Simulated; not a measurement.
**The substitutional impurity I_Se in CdSe (P6_3mc) at charge +1**

Aim: the structure, spin and electronic states of I_Se in CdSe (P6_3mc) with charge +1. The model is a cell of 72 host atoms with 1 Se taken out and 1 I put in.

Method: plane-wave PAW DFT, r2SCAN; relaxation and single points of a defect supercell at fixed charge in a uniform background.

**1. Starting point**

The cell holds 72 atoms: 36 Cd, 35 Se and 1 I. Cell: a = 13.023 Å, b = 13.023 Å, c = 14.159 Å, α = 90.0°, β = 90.0°, γ = 120.0°. It derives from CdSe (space group P6_3mc). Nearest the centre at fractional (0.556, 0.444, 0.438): I36 at 0.00 Å, Cd29 at 2.66 Å, Cd61 at 2.66 Å, Cd37 at 2.66 Å, Cd34 at 2.66 Å, Se27 at 4.34 Å, Se31 at 4.34 Å, Se59 at 4.34 Å. The cell carries charge +1.

Coordinates:

```xyz
72
Lattice="13.0227 0.0000 0.0000 -6.5113 11.2780 0.0000 0.0000 0.0000 14.1593" Properties=species:S:1:pos:R:3 pbc="T T T"
Cd    0.0000    2.5062    0.0004
Cd    2.1704    1.2531    3.5402
Se    0.0000    2.5062    2.6615
Se    2.1704    1.2531    6.2014
Cd    0.0000    2.5062    7.0801
Cd    2.1704    1.2531   10.6199
Se    0.0000    2.5062    9.7412
Se    2.1704    1.2531   13.2810
Cd   -2.1704    6.2655    0.0004
Cd    0.0000    5.0124    3.5402
Se   -2.1704    6.2655    2.6615
Se    0.0000    5.0124    6.2014
Cd   -2.1704    6.2655    7.0801
Cd    0.0000    5.0124   10.6199
Se   -2.1704    6.2655    9.7412
Se    0.0000    5.0124   13.2810
Cd   -4.3409   10.0249    0.0004
Cd   -2.1704    8.7718    3.5402
Se   -4.3409   10.0249    2.6615
Se   -2.1704    8.7718    6.2014
Cd   -4.3409   10.0249    7.0801
Cd   -2.1704    8.7718   10.6199
Se   -4.3409   10.0249    9.7412
Se   -2.1704    8.7718   13.2810
Cd    4.3409    2.5062    0.0004
Cd    6.5113    1.2531    3.5402
Se    4.3409    2.5062    2.6615
Se    6.5113    1.2531    6.2014
Cd    4.3409    2.5062    7.0801
Cd    6.5113    1.2531   10.6199
Se    4.3409    2.5062    9.7412
Se    6.5113    1.2531   13.2810
Cd    2.1704    6.2655    0.0004
Cd    4.3409    5.0124    3.5402
Se    2.1704    6.2655    2.6615
I     4.3409    5.0124    6.2014
Cd    2.1704    6.2655    7.0801
Cd    4.3409    5.0124   10.6199
Se    2.1704    6.2655    9.7412
Se    4.3409    5.0124   13.2810
Cd    0.0000   10.0249    0.0004
Cd    2.1704    8.7718    3.5402
Se    0.0000   10.0249    2.6615
Se    2.1704    8.7718    6.2014
Cd    0.0000   10.0249    7.0801
Cd    2.1704    8.7718   10.6199
Se    0.0000   10.0249    9.7412
Se    2.1704    8.7718   13.2810
Cd    8.6818    2.5062    0.0004
Cd   10.8522    1.2531    3.5402
Se    8.6818    2.5062    2.6615
Se   10.8522    1.2531    6.2014
Cd    8.6818    2.5062    7.0801
Cd   10.8522    1.2531   10.6199
Se    8.6818    2.5062    9.7412
Se   10.8522    1.2531   13.2810
Cd    6.5113    6.2655    0.0004
Cd    8.6818    5.0124    3.5402
Se    6.5113    6.2655    2.6615
Se    8.6818    5.0124    6.2014
Cd    6.5113    6.2655    7.0801
Cd    8.6818    5.0124   10.6199
Se    6.5113    6.2655    9.7412
Se    8.6818    5.0124   13.2810
Cd    4.3409   10.0249    0.0004
Cd    6.5113    8.7718    3.5402
Se    4.3409   10.0249    2.6615
Se    6.5113    8.7718    6.2014
Cd    4.3409   10.0249    7.0801
Cd    6.5113    8.7718   10.6199
Se    4.3409   10.0249    9.7412
Se    6.5113    8.7718   13.2810
```

Screening for the image-charge correction: ε∞ = (8.02, 8.02, 8.09), ε0 = (11.43, 11.43, 12.09), computed on the host (DFPT, PBEsol, on the r2SCAN cell), and a cell off the functional's own equilibrium shifts the ionic part.

The cell's shortest repeat is 13.0 Å.

**2. Relaxation, r2SCAN**

Random displacements of about 0.05 Å break the site symmetry at the start, so that the relaxation can reach a distorted minimum if there is one. Forces are taken at one point at (¼, ¼, ¼). The cell holds 1 electron fewer than the neutral one, with a uniform background that keeps it neutral on the whole.

qp1.relax/input.yaml

```yaml
crystal:
  lattice:
    - [4.34089859, 0.0, 0.0]
    - [-2.1704493, 3.75932846, 0.0]
    - [0.0, 0.0, 7.07966368]
  atoms:
    - { symbol: Cd, position: [0.33333333, 0.66666667, 5.722e-05] }
    - { symbol: Cd, position: [0.66666667, 0.33333333, 0.50005722] }
    - { symbol: Se, position: [0.33333333, 0.66666667, 0.37594278] }
    - { symbol: Se, position: [0.66666667, 0.33333333, 0.87594278] }
  supercell: [3, 3, 2]
  defects: [{ substitution: { at: 35, symbol: I } }]
total_charge: 1
basis:
  ecutwfc: 500
  xc_grid: 2
hamiltonian:
  xc: r2scan
  pseudopotentials: { kind: paw, paw: { folder: soft_1 } }
kpoints:
  mp_grid: { grid: [1, 1, 1], shift: [0.25, 0.25, 0.25] }
scf:
  occupations: { method: fixed }
  max_iter: 100
output:
  forces: true
  charged_corrections:
    epsilon: [8.02, 8.02, 8.09]
    static_epsilon: [11.43, 11.43, 12.09]
relax:
  f_tol: 0.02
  max_steps: 80
  random_displacement: { amplitude: 0.05, seed: 5262 }
checkpoint:
  write: "../qp1.relax.run"
  compress: false
  write_wavefunctions: true
  write_every: 100000
```

On the command line:

```bash
> dft run input.yaml --threads 6 --pin off --max-ram 37683MiB --backend cuda --events-out ev --progress --plain --runs-dir out
```

Numbers of over 12 decimals in the logs are rounded to 6 here.

Log:

```text
[... repeated set-up lines and file paths are left out, and long positions are rounded to six places ...]
Engine: dft, x86_64-unknown-linux-gnu
Pseudopotentials: kind: paw
Pseudopotential: Cd, paw, valence charge 20, recommended cutoff 500 eV (meta_gga), soft_1/Cd.paw
Pseudopotential: Se, paw, valence charge 16, recommended cutoff 500 eV (meta_gga), soft_1/Se.paw
Pseudopotential: I, paw, valence charge 17, recommended cutoff 500 eV (meta_gga), soft_1/I.paw
Functional definition: r2SCAN
  parameter k0 = 0.174
  parameter k1 = 0.065
  parameter a1 = 4.9479
  exchange = r2scan_x(k0 = k0, k1 = k1, a1 = a1)
  correlation = r2scan_c
device memory: the entry about to start is reckoned to put 11.1 GiB on a device that reports 72.9 GiB free
GPU FFT provider: cuFFT
GPU libraries: cuBLAS 13.8.2, cuFFT 12.4.0, cuSOLVER 12.3.4
Crystal: 72 atoms, lattice volume = 2079.577 Å³
Basis set: ecut = 500 eV, 52785 PW (Γ), exchange–correlation on 192×192×216 points (8 copies of the dense FFT grid, shifted against one another)
Bands: 778, of which v1, the nominal top of the filled ones, is band 648 counted from 1 (647 counted from 0)
Symmetry: 1 space group operations
k-points: 1
Non-local potential: Cd, projectors of the file, l = 0: 3, l = 1: 2, l = 2: 2, l = 3: 1
Non-local potential: Se, projectors of the file, l = 0: 2, l = 1: 2, l = 2: 3, l = 3: 1
Non-local potential: I, projectors of the file, l = 0: 2, l = 1: 2, l = 2: 2, l = 3: 1
PAW form: soft (Blöchl's): semilocal exchange-correlation on the pseudo side does not see the compensation charge
PAW frozen core: Cd, regenerated for the run's functional (the file was generated under x = pbe(κ = 0.804, μ = 0.219515), c = pbe(β = 0.066725))
PAW frozen core: Se, regenerated for the run's functional (the file was generated under x = pbe(κ = 0.804, μ = 0.219515), c = pbe(β = 0.066725))
PAW frozen core: I, regenerated for the run's functional (the file was generated under x = pbe(κ = 0.804, μ = 0.219515), c = pbe(β = 0.066725))
PAW one-centre angular grid: Cd, 590 points (default); XC on 160 Gauss nodes
PAW one-centre angular grid: Se, 590 points (default); XC on 160 Gauss nodes
PAW one-centre angular grid: I, 590 points (default); XC on 160 Gauss nodes
Initial density: superposition of atomic densities (chi_scale 0.1, normalization cell, long waves kept (reshape's long-wave potential 0.09 eV rms))
Initial wavefunctions: pseudopotential atomic-orbital guess
GPU buffer pool allocated for 995328 grid points (all kernels)
GPU transforms: local potential and band sums: pruned to the plane-wave sphere, on 96×96×108
Functional: x = r2scan, c = r2scan; τ floored in thin density (d = 2e-4 eV/Å³)
SCF iter   1: F=—  HF=-496999.116730 eV  |F-HF|=—  |Δ(HF+E_count)|=         —  Δρ=5.31e-2  dr2=6.06e1  dr2_τ=1.03e-1  ethr=3.10e-3  ⟨swp⟩=5.0  Hψ=2133  notcnv=0  defer=123
preconditioner: auto → Resta (q_TF=auto, 2.522 Å⁻¹)  ε∞=3.4  [insulator: Δε(μ)=2.247 eV  Ē_g=13.260 eV  n_scr=562 (ndim 8)  ℏωp=20.7 eV  f_vac=0.171  ε∞_Penn≈3.4]
SCF iter   2: F=—  HF=-496982.083800 eV  |F-HF|=—  |Δ(HF+E_count)|=    1.70e1  Δρ=1.97e-2  dr2=6.73e0  dr2_τ=5.64e-1  ethr=3.10e-3  ⟨swp⟩=3.0  Hψ=1201  notcnv=0  defer=126
SCF iter   3: F=—  HF=-496981.255393 eV  |F-HF|=—  |Δ(HF+E_count)|=   8.28e-1  Δρ=8.18e-3  dr2=1.03e0  dr2_τ=1.12e-2  ethr=5.19e-4  ⟨swp⟩=4.0  Hψ=1096  notcnv=0  defer=128
SCF iter   4: F=—  HF=-496981.287374 eV  |F-HF|=—  |Δ(HF+E_count)|=   3.20e-2  Δρ=1.41e-3  dr2=7.62e-2  dr2_τ=1.23e-3  ethr=7.98e-5  ⟨swp⟩=4.0  Hψ=1375  notcnv=0  defer=128
SCF iter   5: F=—  HF=-496981.274829 eV  |F-HF|=—  |Δ(HF+E_count)|=   1.25e-2  Δρ=7.39e-4  dr2=1.36e-2  dr2_τ=5.05e-4  ethr=5.88e-6  ⟨swp⟩=3.0  Hψ=1155  notcnv=0  defer=128
SCF iter   6: F=—  HF=-496981.268397 eV  |F-HF|=—  |Δ(HF+E_count)|=   6.43e-3  Δρ=2.23e-4  dr2=1.49e-3  dr2_τ=4.23e-5  ethr=1.05e-6  ⟨swp⟩=3.0  Hψ=979  notcnv=0  defer=128
SCF iter   7: F=—  HF=-496981.298329 eV  |F-HF|=—  |Δ(HF+E_count)|=   2.99e-2  Δρ=5.39e-5  dr2=9.16e-5  dr2_τ=1.76e-6  ethr=1.15e-7  ⟨swp⟩=2.0  Hψ=1282  notcnv=0  defer=128
SCF iter   8: F=—  HF=-496981.298381 eV  |F-HF|=—  |Δ(HF+E_count)|=   5.24e-5  Δρ=2.12e-5  dr2=1.53e-5  dr2_τ=4.37e-7  ethr=7.72e-10  ⟨swp⟩=5.0  Hψ=2684  notcnv=0
SCF iter   9: F=-496981.298380 eV  HF=-496981.298380 eV  |F-HF|=2.65e-7  |Δ(HF+E_count)|=   1.54e-6  Δρ=6.80e-6  dr2=1.25e-6  dr2_τ=5.13e-8  ethr=7.72e-10  ⟨swp⟩=4.0  Hψ=2582  notcnv=0
SCF 1 converged in 9 iterations: F = -496981.298380 eV  dr2 = 1.25e-6
  greatest PAW one-centre occupation: 1.002 electrons in one spin orbital (limit 2), on the Cd atom at site 60 (counted from 0), in its partial waves of l = 0
relax step   1: F+E_penalty+E_count = -496981.29837956 eV  Δ(F+E_penalty+E_count) = +0.000e0 eV  max|allowed force component| = 2.350e0 eV/Å  Δτ_max = 0.0000 Å  (9 SCF iters, dr2 threshold 1.00e-5 eV, accepted)
[... the SCF cycles and remarks between the steps are left out from here to the last step ...]
relax step   2: F+E_penalty+E_count = -496982.71428240 eV  Δ(F+E_penalty+E_count) = -1.416e0 eV  max|allowed force component| = 7.261e-1 eV/Å  Δτ_max = 0.1949 Å  (6 SCF iters, dr2 threshold 1.00e-4 eV, accepted)
relax step   3: F+E_penalty+E_count = -496983.09016270 eV  Δ(F+E_penalty+E_count) = -3.759e-1 eV  max|allowed force component| = 1.167e-1 eV/Å  Δτ_max = 0.2000 Å  (7 SCF iters, dr2 threshold 3.30e-5 eV, accepted)
relax step   4: F+E_penalty+E_count = -496983.10121997 eV  Δ(F+E_penalty+E_count) = -1.106e-2 eV  max|allowed force component| = 2.854e-2 eV/Å  Δτ_max = 0.0540 Å  (8 SCF iters, dr2 threshold 8.51e-7 eV, accepted)
SCF iter   1: F=—  HF=-496983.004287 eV  |F-HF|=—  |Δ(HF+E_count)|=         —  Δρ=6.53e-4  dr2=9.50e-3  dr2_τ=1.31e-1  ethr=6.23e-6  ⟨swp⟩=5.0  Hψ=1819  notcnv=0  defer=128
SCF iter   2: F=—  HF=-496983.074063 eV  |F-HF|=—  |Δ(HF+E_count)|=   6.98e-2  Δρ=2.53e-4  dr2=6.00e-4  dr2_τ=1.29e-4  ethr=7.33e-7  ⟨swp⟩=3.0  Hψ=1515  notcnv=0  defer=128
SCF iter   3: F=—  HF=-496983.074091 eV  |F-HF|=—  |Δ(HF+E_count)|=   2.84e-5  Δρ=1.21e-4  dr2=1.54e-4  dr2_τ=2.08e-5  ethr=4.63e-8  ⟨swp⟩=2.0  Hψ=1300  notcnv=0  defer=128
SCF iter   4: F=—  HF=-496983.102437 eV  |F-HF|=—  |Δ(HF+E_count)|=   2.83e-2  Δρ=4.33e-5  dr2=3.64e-5  dr2_τ=1.46e-6  ethr=1.19e-8  ⟨swp⟩=2.0  Hψ=1300  notcnv=0  defer=128
SCF iter   5: F=—  HF=-496983.102448 eV  |F-HF|=—  |Δ(HF+E_count)|=   1.18e-5  Δρ=1.48e-5  dr2=6.37e-6  dr2_τ=5.36e-8  ethr=2.81e-9  ⟨swp⟩=2.0  Hψ=1300  notcnv=0  defer=128
SCF iter   6: F=—  HF=-496983.102448 eV  |F-HF|=—  |Δ(HF+E_count)|=   2.67e-7  Δρ=7.70e-6  dr2=1.55e-6  dr2_τ=7.73e-9  ethr=4.92e-10  ⟨swp⟩=2.0  Hψ=1300  notcnv=0  defer=128
SCF iter   7: F=—  HF=-496983.102448 eV  |F-HF|=—  |Δ(HF+E_count)|=   3.02e-8  Δρ=2.25e-6  dr2=1.25e-7  dr2_τ=1.83e-9  ethr=1.19e-10  ⟨swp⟩=2.0  Hψ=1297  notcnv=0  defer=128
SCF iter   8: F=-496983.102448 eV  HF=-496983.102448 eV  |F-HF|=3.84e-9  |Δ(HF+E_count)|=   6.52e-9  Δρ=5.44e-7  dr2=6.60e-9  dr2_τ=1.66e-10  ethr=7.72e-12  ⟨swp⟩=4.0  Hψ=2123  notcnv=0
SCF 5 converged in 8 iterations: F = -496983.102448 eV  dr2 = 6.60e-9
relax step   5: F+E_penalty+E_count = -496983.10244800 eV  Δ(F+E_penalty+E_count) = -1.228e-3 eV  max|allowed force component| = 1.114e-2 eV/Å  Δτ_max = 0.0153 Å  (8 SCF iters, accepted)
NSCF: frozen V_eff on 1 k-points
the band table was solved once a step of the walk had ended and its energy, with any forces and stress, was formed, with the checks that follow a solve (3130 applications of the Hamiltonian). They found nothing against the state; [...]
iter 1 solved again at ethr=1.00e-12 eV; its pass at ethr=3.10e-3 eV (dr2=6.62e-9 eV) is discarded
SCF iter   1: F=—  HF=-496983.102448 eV  |F-HF|=—  |Δ(HF+E_count)|=         —  Δρ=5.41e-7  dr2=6.53e-9  dr2_τ=1.65e-10  ethr=1.00e-12  ⟨swp⟩=2.0  Hψ=2807  notcnv=0
SCF iter   2: F=-496983.102448 eV  HF=-496983.102448 eV  |F-HF|=1.16e-10  |Δ(HF+E_count)|=  8.15e-10  Δρ=2.37e-7  dr2=1.72e-9  dr2_τ=6.17e-11  ethr=1.00e-12  ⟨swp⟩=3.0  Hψ=1517  notcnv=0
SCF 6 converged in 2 iterations: F = -496983.102448 eV  dr2 = 1.72e-9
NSCF: frozen V_eff on 1 k-points
the band table was solved once a step of the walk had ended and its energy, with any forces and stress, was formed, with the checks that follow a solve (2414 applications of the Hamiltonian). They found nothing against the state; [...]
SCF converged after 2 iterations
Free energy (F): -496983.102448 eV
Harris-Foulkes:  -496983.102448 eV  (|F-HF|=1.16e-10)
Internal energy: -496983.102448 eV  (E = F + TS)
E sigma→0 (E₀):  -496983.102448 eV
Fermi energy:    6.485736 eV
--- Per-component energies (eV) ---
  E_band       = -33951.464413
  E_kinetic    = 19894.426366
  E_local      = -240794.666023  (includes V_loc(G=0)·N_el)
  E_nonlocal   = -7902.407561
  E_hartree    = 116832.064163
  E_xc         = -8268.271282
  E_vxc        = -11302.999799  (∫ρ·V_xc dr)
  E_paw        = -228161.057223  (= ΣΔE_a)
  E_vpaw       = -28220.361851  (= ΣTr[D̂ρ^β])
  E_aug_tail   = -0.000456  (compensation charges beyond the density's cutoff)
  E_vtau       = 710.417662  (kinetic-family band-sum trace: ∫τ·v_τ [+ j·A + Jᵃ·Aᵃ] dr)
  E_ewald      = -148501.165391
  E_core_change = -82.025040  (= ΣΔE_core)
  E_smearing   = -0.000000  (= −TS)
  E_closure    = 0.000000  (closes the sum)
  E_deformation_potential = 12.607234  (in the stress; not in F)
  Σ components = -496983.102448   (vs F -496983.102448, Δ=0.00e0)
--- Forces (eV/Å), atoms counted from 1 ---
  atom   1  Cd     0.00123881     0.00065276     0.00521266
  atom   2  Cd     0.00172001    -0.00127270     0.00642122
  [... 24 atoms left out ...]
  atom  27  Se     0.00011304    -0.00225565    -0.00847280
  [... 1 atom left out ...]
  atom  29  Cd    -0.00078260    -0.00442293    -0.00907676
  [... 1 atom left out ...]
  atom  31  Se     0.00071191     0.00054875     0.00927160
  [... 2 atoms left out ...]
  atom  34  Cd     0.00002198     0.00065592     0.00864444
  [... 1 atom left out ...]
  atom  36  I     -0.00268741    -0.00044994    -0.00507699
  atom  37  Cd    -0.00509977     0.00449678    -0.00748405
  [... 1 atom left out ...]
  atom  39  Se    -0.00097789    -0.00065656     0.00717673
  [... 19 atoms left out ...]
  atom  59  Se     0.00179193     0.00044913    -0.00855484
  [... 1 atom left out ...]
  atom  61  Cd     0.00525486     0.00577886    -0.00684100
  [... 1 atom left out ...]
  atom  63  Se    -0.00137009    -0.00326752     0.01001914
  [... 9 atoms left out ...]
  max |Σ_I F_I| component: 4.20e-3 eV/Å
--- Charged-cell corrections in eV (Makov–Payne, q = +1.000 e, ε = [11.430, 11.430, 12.090]) ---
  F (periodic)     = -496983.102448  (uncorrected; the corrections below are reported, never added to it)
  E_corr1          = +0.137775  (monopole, q²α_M/2ε̄L, of the cell on which ε is isotropic)
  F Makov-Payne    = -496982.964672  (F + E_corr1; no measured alignment; for a localised charge, not one spread in a band: unchecked)
  no potential alignment in this run, which stands beside a crystal: run the host's input off dft write-host-input, and read the two finished runs by dft place-levels (neither reads a slab, a wire or a sheet, whose cell leaves a vacuum)
--- Band table (eV) ---
  k-point 0: bands = ["-97.9037", "-97.9018", "-97.9004", "-97.8904", [... 770 left out ...] "15.0885", "15.0959", "15.1139", "15.1320"]
--- Relaxed structure (5 steps of the walk, 5 accepted, 0 SCFs on fresh bases) ---
  F+E_penalty+E_count = -496983.10244800 eV   max|allowed force component| = 1.114e-2 eV/Å
  atoms:
    - { symbol: Cd, position: [0.110346, 0.223049, -4.896833545144121e-5] }
    - { symbol: Cd, position: [0.221457, 0.110444, 0.247969] }
    [... 24 atoms left out ...]
    - { symbol: Se, position: [0.443036, 0.218138, 0.185723] }
    [... 1 atom left out ...]
    - { symbol: Cd, position: [0.430627, 0.195759, 0.508534] }
    [... 1 atom left out ...]
    - { symbol: Se, position: [0.444563, 0.220997, 0.691963] }
    [... 2 atoms left out ...]
    - { symbol: Cd, position: [0.556829, 0.444371, 0.221392] }
    [... 1 atom left out ...]
    - { symbol: I, position: [0.555904, 0.445186, 0.436878] }
    - { symbol: Cd, position: [0.430474, 0.570784, 0.508847] }
    [... 1 atom left out ...]
    - { symbol: Se, position: [0.444726, 0.556568, 0.691972] }
    [... 19 atoms left out ...]
    - { symbol: Se, position: [0.783085, 0.558275, 0.185789] }
    [... 1 atom left out ...]
    - { symbol: Cd, position: [0.805174, 0.570406, 0.508452] }
    [... 1 atom left out ...]
    - { symbol: Se, position: [0.780289, 0.556804, 0.691936] }
    [... 9 atoms left out ...]
```

The job ended after 24 s (1 × NVIDIA H100 80GB HBM3 with 6 threads of AMD EPYC 7R13 (Zen 3), shared host; peak memory 4.1 GiB; 34 s of CPU time).

Relaxation path:

```tsv
step	energy less that of the first step (eV)	largest force component (eV/Å)
1	0.0000	2.3496
2	-1.4159	0.7261
3	-1.7918	0.1167
4	-1.8028	0.0285
5	-1.8041	0.0111
```

The atoms that moved most (Å, from the sites as typed, ahead of the random displacement, the mean shift of all atoms taken out):

```tsv
atom	dx	dy	dz	length
Cd34	0.013	-0.008	-0.406	0.406
Cd37	-0.285	0.164	0.125	0.352
Cd29	-0.011	-0.306	0.120	0.329
Cd61	0.256	0.160	0.119	0.325
Se27	0.004	-0.053	-0.032	0.062
Se59	0.048	0.023	-0.031	0.062
Se31	0.006	-0.021	0.056	0.060
Se63	0.021	0.007	0.056	0.060
```

The largest force component ends at 0.0111 eV/Å, within the tolerance of 0.02 eV/Å. The energy fell by 1.80 eV, counted from the randomly displaced start.

Neighbours of I36 at the end:

```tsv
atom	distance (Å)
Cd61	2.988
Cd29	2.990
Cd37	3.009
Cd34	3.051
Se28	4.361
Se60	4.361
Se4	4.366
Se68	4.367
Se44	4.367
Se12	4.368
Se35	4.368
Se27	4.382
Se59	4.382
Se39	4.398
Se31	4.409
Se63	4.410
```

(Continued in part 2 of 2.)

[Logs are printed without paths, hosts, clocks, repeated set-up lines and the standing remarks that a program may print on its own settings, such as how far it seeks lower states.]

[Hosts, paths, dates, database ids (printed as entryN), source tags and the programs' standing remarks are cut or masked in the printed files.]

[A defect's name tells the site on which it was built; relaxed atoms can leave that site.]

[For some hosts the program warned that the k-mesh of the response run may be too coarse for force constants and the static dielectric constant; such warnings are not shown here.]
